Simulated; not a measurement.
# Calculated records

## Polarisability and absorbance of two-dimensional MnH2O2 (model structure)

The cell holds 5 atoms: 1 Mn, 2 O and 2 H. Its edges and angles: a = 3.391 Å, b = 3.391 Å, c = 19.070 Å, α = 90.0°, β = 90.0°, γ = 60.0°. All Mg replaced by Mn in a single layer of MgH2O2. Vacuum lies along c.

```xyz
5
Lattice="3.3905 -0.0060 0.0000 1.7013 2.9328 0.0000 0.0000 0.0000 19.0700" Properties=species:S:1:pos:R:3
Mn    1.6203    1.0593    9.5350
O    -0.0768    0.0838   10.6032
O     3.3174    2.0348    8.4668
H     3.3134    0.0777   11.5700
H     3.3176    2.0350    7.5000
```

* method: DFT, PBE+U, plane-wave PAW, default files, scalar-relativistic, independent-particle optical response without local fields (and 2 further levels or steps)
* program: unnamed code
* settings of one run: response mesh 12×12×1, line width 0.1 eV, cutoff 420 eV, Gaussian occupations, smearing width 0.02 eV, geometry relaxed, collinear spin, starting moments 4 0 0 0 0 μB
* cost: 3 runs, 2 min in all on 4 threads of Intel Xeon Platinum 8488C (Sapphire Rapids), shared host (the runs of this entry)
* notes: The run is spin-polarised, with a total moment of 5.00 μB a cell (absolute 5.00). Values taken over the cell’s volume include its vacuum. The program’s warnings: optics gap not shown off mesh. Excitons and phonon-assisted transitions are missing, and so are local fields. The magnetic state comes from one start and need not be the lowest.
* gap on the path: 1.54 eV
* static polarisability along x: 0.889 Å
* onset (0.5 % absorbance, or the direct gap if higher): 3.49 eV

At this level (PBE+U, independent particles) the MnH2O2 sheet has a static in-plane polarisability of 0.89 Å and absorbs 0.4 % of green light at normal incidence. The absorbance passes 0.5 % only at 3.49 eV, 1.95 eV above the least direct gap: the lowest transitions are weak or forbidden for this polarisation, or few states take part.

[Logs are printed without paths, hosts, clocks, repeated set-up lines and the standing remarks that a program may print on its own settings, such as how far it seeks lower states.]

[Hosts, paths, dates, database ids (printed as entryN), source tags and the programs' standing remarks are cut or masked in the printed files.]
